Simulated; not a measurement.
Consider NaFeO2, space group R-3m.

```xyz
4
Lattice="1.5094 0.8714 5.3114 -1.5094 0.8714 5.3114 0.0000 -1.7429 5.3114" Properties=species:S:1:pos:R:3 pbc="T T T"
Na    0.0000    0.0000    0.0000
Fe    0.0000    0.0000    7.9670
O     0.0000    0.0000   12.3967
O     0.0000    0.0000    3.5374
```

Method: PBE with U = 4.5 eV on Fe d; plane-wave spin-polarised DFT, collinear, default PAW files, self-consistent single point. Run with cutoff 420 eV, 10×10×10 k-mesh, Fermi-Dirac occupations, smearing width 0.05 eV, search for lower states off, initial order ferro +, supercell matrix ([1, 0, 0], [0, 1, 0], [0, 0, 1]), start orbitals matrices of the lowest run, starting moments 0 4 0 0 μB. The run is spin-polarised. Functional: PBE with U = 4.5 eV on Fe d. The cell is a database entry; whether it is the phase that this substance takes at low temperature was not checked, so the results belong to this structure alone. The program's own search for lower states was off in the run that this rests on.

The database entry behind the starting cell differs from later determinations by our own check (an axis about 1.0 % short against later determinations), so it need not match the best structure at ambient conditions.

What does the calculation give for the site moment?

The site moments add up to 4.50 μB, near the cell's 5.00 μB; the rest lies between the atoms. Symmetry leaves 3 kinds of site among the 4 atoms, and equivalent atoms carry values of equal size. Of the site moment by atom, the largest in size is 3.90 μB, on Fe2.

Site moment by atom:

```csv
atom,site moment (μB)
Na1,0.01
Fe2,3.90
O3,0.30
O4,0.30
```

Measured cost: 43 s on 2 threads of Arm Neoverse N1, shared host (SCF, PBE+U, spin-polarised, NaFeO2, 4 atoms, k-mesh 10×10×10, cutoff 420 eV).

[Logs and program files are shortened in this print: banners, set-up blocks, solver, clock and traceback lines can be left out without a mark of their own.]

[Logs are printed without paths, hosts, clocks, repeated set-up lines and the standing remarks that a program may print on its own settings, such as how far it seeks lower states.]

[Hosts, paths, dates, database ids (printed as entryN), source tags and the programs' standing remarks are cut or masked in the printed files.]

[Where a cell is said to come from a database of computed structures, the database is the Materials Project.]
